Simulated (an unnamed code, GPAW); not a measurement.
# RbS3F (model structure): what the settings do to the optical spectrum, part 2 of 2

How far do the settings move the optical read-outs of RbS3F (model structure)? The cell was made here by substitution or stacking, whether or not such a phase is known. It was built so: All Cl replaced by F and O replaced by S in the R3m structure of RbClO3. The cell is first relaxed with the unnamed code.

GPAW 26.7.0; DFT, RPBE, plane-wave PAW (GPAW data sets), scalar-relativistic, RPA, optical limit.

So far, electronic dielectric constant ε∞, mean over x, y and z (by symmetry where fewer were run): step 5 (dielectric function, RPA) 2.38.

**8. Broadening, 0.5 eV**

The broadening is typed; it stands in for lifetimes and for the finite mesh, and it sets peak heights.

Contents of df.py:

```python
from gpaw.response.df import DielectricFunction

df = DielectricFunction('full.gpw', frequencies={'type': 'nonlinear', 'domega0': 0.03, 'omega2': 8},
                        ecut=50,
                        eta=0.5,
                        nbands=79,
                        txt='df.txt')
for direction in ['x']:
    df.get_dielectric_function(xc='RPA', direction=direction, filename=f'df_{direction}.csv')
```

Run with:

```bash
$ OMP_NUM_THREADS=1 python df.py
```

Numbers of over 12 decimals in the logs are rounded to 6 here.

The program printed:

```text
Using integrator: PointIntegrator
NonLinearFrequencyDescriptor(from 0.000 to 52.232 eV, 471 points)
Nonperiodic BCs:  [False False False]
Using integrator: PointIntegrator
NonLinearFrequencyDescriptor(from 0.000 to 52.232 eV, 471 points)
Nonperiodic BCs:  [False False False]

Calculating chi0 body with:
    Ground state adapter containing:
    Number of spins: 1
    Number of kpoints: 216
    Number of irreducible kpoints: 68
    Number of completely occupied states: 17
    Number of partially occupied states: 17

    Linear response parametrization:
    q_c: [0.0, 0.0, 0.0]
[...]
Calculating chi0 optical extensions with:
    Ground state adapter containing:
    Number of spins: 1
    Number of kpoints: 216
    Number of irreducible kpoints: 68
    Number of completely occupied states: 17
    Number of partially occupied states: 17

    Linear response parametrization:
    Number of frequency points: 471
    Planewave cutoff: 50.0
    Number of bands: 79
    Number of planewaves: 161
    Broadening (eta): 0.5
Integrating chi0 head and wings.

Symmetries of q_c:
    Direct symmetries (Uq -> q): 2
    Indirect symmetries (TUq -> q): 2
In total 4 allowed symmetries.

68 groups of equivalent kpoints. 68.518519% reduction.

Integral kind: spectral function wings
```

Read-outs, printed or worked out from the files:

```
electronic dielectric constant ε∞ along x : 2.646
main peak of Im epsilon, first axis       : 4.387 eV
```

The runs together. Table of Im ε by photon energy; read off at these points:

| photon energy (eV) | base run | broadening, 0.5 eV |
| --- | --- | --- |
| 0.00 | 0 | 0 |
| 0.50 | 0.0114 | 0.0277 |
| 1.00 | 0.0250 | 0.0605 |
| 1.50 | 0.0452 | 0.107 |
| 2.00 | 0.0920 | 0.184 |
| 2.50 | 0.160 | 0.329 |
| 3.00 | 0.551 | 0.666 |
| 3.50 | 1.07 | 1.16 |
| 4.00 | 2.68 | 1.94 |
| 4.38 | 3.05 | 2.24 |
| 4.50 | 2.98 | 2.21 |
| 5.00 | 1.84 | 1.65 |
| 5.50 | 0.727 | 1.02 |
| 6.00 | 0.690 | 0.856 |
| 6.50 | 0.931 | 0.909 |
| 7.00 | 0.920 | 0.937 |
| 7.50 | 0.963 | 0.987 |
| 8.00 | 1.16 | 1.05 |
| 8.50 | 0.934 | 1.03 |
| 9.00 | 1.26 | 1.16 |
| 9.50 | 1.28 | 1.26 |
| 10.00 | 1.53 | 1.38 |
| 10.31 | 1.58 | 1.42 |
| 10.38 | 1.57 | 1.42 |
| 10.50 | 1.53 | 1.42 |
| 11.00 | 1.55 | 1.36 |
| 11.50 | 1.17 | 1.17 |
| 12.00 | 0.922 | 1.01 |
| 12.50 | 0.927 | 0.982 |
| 13.00 | 1.15 | 1.05 |
| 13.50 | 1.11 | 1.08 |
| 14.00 | 1.21 | 1.10 |
| 14.22 | 1.23 | 1.10 |
| 14.50 | 1.19 | 1.06 |
| 15.00 | 0.910 | 0.909 |
| 15.50 | 0.788 | 0.802 |
| 16.00 | 0.783 | 0.741 |
| 16.50 | 0.616 | 0.647 |
| 17.00 | 0.564 | 0.590 |
| 17.50 | 0.570 | 0.568 |
| 18.00 | 0.540 | 0.540 |
| 18.50 | 0.528 | 0.509 |
| 19.00 | 0.458 | 0.457 |
| 19.50 | 0.373 | 0.401 |

ε∞ along x goes from 2.66 to 2.65 and the main peak goes from 4.36 to 4.39 eV.

**9. Long-range kernel, α = 0.1 with scissors of 1 eV**

The long-range kernel −α/q² adds an attraction of electron and hole with one typed parameter; it suits continuum excitons, not bound series.

This step: DFT, RPBE, plane-wave PAW (GPAW data sets), scalar-relativistic, linear-response TDDFT with the long-range kernel, α = 0.1, optical limit (GPAW 26.7.0).

Contents of df.py:

```python
from gpaw.response.df import DielectricFunction

df = DielectricFunction('full.gpw', frequencies={'type': 'nonlinear', 'domega0': 0.03, 'omega2': 8},
                        ecut=50,
                        eta=0.2,
                        nbands=79,
                        eshift=1,
                        txt='df.txt')
for direction in ['x']:
    df.get_dielectric_function(xc='LR0.1', direction=direction, filename=f'df_{direction}.csv')
```

Run with:

```bash
$ OMP_NUM_THREADS=1 python df.py
```

The program printed:

```text
Using integrator: PointIntegrator
NonLinearFrequencyDescriptor(from 0.000 to 52.232 eV, 471 points)
Nonperiodic BCs:  [False False False]
Using integrator: PointIntegrator
NonLinearFrequencyDescriptor(from 0.000 to 52.232 eV, 471 points)
Nonperiodic BCs:  [False False False]

Calculating chi0 body with:
    Ground state adapter containing:
    Number of spins: 1
    Number of kpoints: 216
    Number of irreducible kpoints: 68
    Number of completely occupied states: 17
    Number of partially occupied states: 17

    Linear response parametrization:
    q_c: [0.0, 0.0, 0.0]
[...]
Calculating chi0 optical extensions with:
    Ground state adapter containing:
    Number of spins: 1
    Number of kpoints: 216
    Number of irreducible kpoints: 68
    Number of completely occupied states: 17
    Number of partially occupied states: 17

    Linear response parametrization:
    Number of frequency points: 471
    Planewave cutoff: 50.0
    Number of bands: 79
    Number of planewaves: 161
    Broadening (eta): 0.2
Integrating chi0 head and wings.

Symmetries of q_c:
    Direct symmetries (Uq -> q): 2
    Indirect symmetries (TUq -> q): 2
In total 4 allowed symmetries.

68 groups of equivalent kpoints. 68.518519% reduction.

Integral kind: spectral function wings
```

This step gave:

| Property | Result |
| --- | --- |
| electronic dielectric constant ε∞ along x | 2.468 |
| main peak of Im epsilon, first axis | 5.178 eV |

The runs together. Im ε against photon energy; read off at these points:

| photon energy (eV) | base run | long-range kernel, α = 0.1 with scissors of 1 eV |
| --- | --- | --- |
| 0.00 | 0 | 0 |
| 0.50 | 0.0114 | 0.00632 |
| 1.00 | 0.0250 | 0.0133 |
| 1.50 | 0.0452 | 0.0219 |
| 2.00 | 0.0920 | 0.0338 |
| 2.50 | 0.160 | 0.0532 |
| 3.00 | 0.551 | 0.101 |
| 3.50 | 1.07 | 0.171 |
| 4.00 | 2.68 | 0.580 |
| 4.38 | 3.05 | 1.11 |
| 4.50 | 2.98 | 1.12 |
| 5.00 | 1.84 | 2.81 |
| 5.17 | 1.26 | 3.15 |
| 5.50 | 0.727 | 3.03 |
| 6.00 | 0.690 | 1.83 |
| 6.50 | 0.931 | 0.733 |
| 7.00 | 0.920 | 0.701 |
| 7.50 | 0.963 | 0.951 |
| 8.00 | 1.16 | 0.942 |
| 8.50 | 0.934 | 0.982 |
| 9.00 | 1.26 | 1.18 |
| 9.50 | 1.28 | 0.950 |
| 10.00 | 1.53 | 1.28 |
| 10.31 | 1.58 | 1.33 |
| 10.50 | 1.53 | 1.30 |
| 11.00 | 1.55 | 1.56 |
| 11.25 | 1.39 | 1.62 |
| 11.50 | 1.17 | 1.56 |
| 12.00 | 0.922 | 1.58 |
| 12.50 | 0.927 | 1.19 |
| 13.00 | 1.15 | 0.944 |
| 13.50 | 1.11 | 0.947 |
| 14.00 | 1.21 | 1.16 |
| 14.22 | 1.23 | 1.14 |
| 14.50 | 1.19 | 1.14 |
| 15.00 | 0.910 | 1.24 |
| 15.50 | 0.788 | 1.23 |
| 16.00 | 0.783 | 0.952 |
| 16.50 | 0.616 | 0.824 |
| 17.00 | 0.564 | 0.816 |
| 17.50 | 0.570 | 0.643 |
| 18.00 | 0.540 | 0.589 |
| 18.50 | 0.528 | 0.595 |
| 19.00 | 0.458 | 0.563 |
| 19.50 | 0.373 | 0.549 |

ε∞ along x goes from 2.66 to 2.47 and the main peak goes from 4.36 to 5.18 eV. Kernel and scissors change together here, so their effects are mixed.

**10. Result**

Missteps, static runs and runs along another axis are left out of this table.

The runs compared:

| no. | run | electronic dielectric constant ε∞ along x | main peak of Im epsilon, first axis (eV) |
| --- | --- | --- | --- |
| 1 | dielectric function, RPA | 2.658 | 4.364 |
| 2 | broadening, 0.5 eV | 2.646 | 4.387 |
| 3 | long-range kernel, α = 0.1 with scissors of 1 eV | 2.468 | 5.178 |

**11. Summary of results**

- electronic dielectric constant ε∞, mean over x, y and z (by symmetry where fewer were run) (RPA): 2.38
- main peak of Im epsilon, first axis: 4.36 eV

What this shows: ε∞, missteps apart, moves most in “long-range kernel, α = 0.1 with scissors of 1 eV, E ∥ x” (-7 %) and “local-field cutoff, 15 eV, E ∥ z” (+2 %). It changes by under 1 % in “broadening, 0.5 eV, E ∥ x”. On the mesh the gap is 1.88 eV and the least direct gap 1.88 eV. Across the runs of step 10 the electronic dielectric constant ε∞ along x runs from 2.47 (long-range kernel, α = 0.1 with scissors of 1 eV) to 2.66 (dielectric function, RPA). In the base spectrum excitons and phonon-assisted transitions are missing; RPBE gaps are as a rule too small, which pulls the onset down and ε∞ up. Long-range and bootstrap kernels model the attraction of electron and hole only roughly. The sum runs over mesh points, so small or evenly spaced maxima can still be ripples of the mesh. The cell grew by 56 % in the relaxation, which can come from the guessed start or, where layers or molecules are weakly bound, from the missing dispersion term; a larger cell lowers ε. In this version of GPAW the matrix elements of the optical limit are incomplete, which can lower ε − 1 by up to a tenth where first-row anions or d states rule, and shift it by more in d metals. Besides steps told in other documents, this task had 2 runs with a known fault of program or setting; those not told in a step above aren't shown.

[Machine, clock and banner lines and Python warnings are left out of the logs.]

[Logs are printed without paths, hosts, clocks, repeated set-up lines and the standing remarks that a program may print on its own settings, such as how far it seeks lower states.]

[Hosts, paths, dates, database ids (printed as entryN), source tags and the programs' standing remarks are cut or masked in the printed files.]
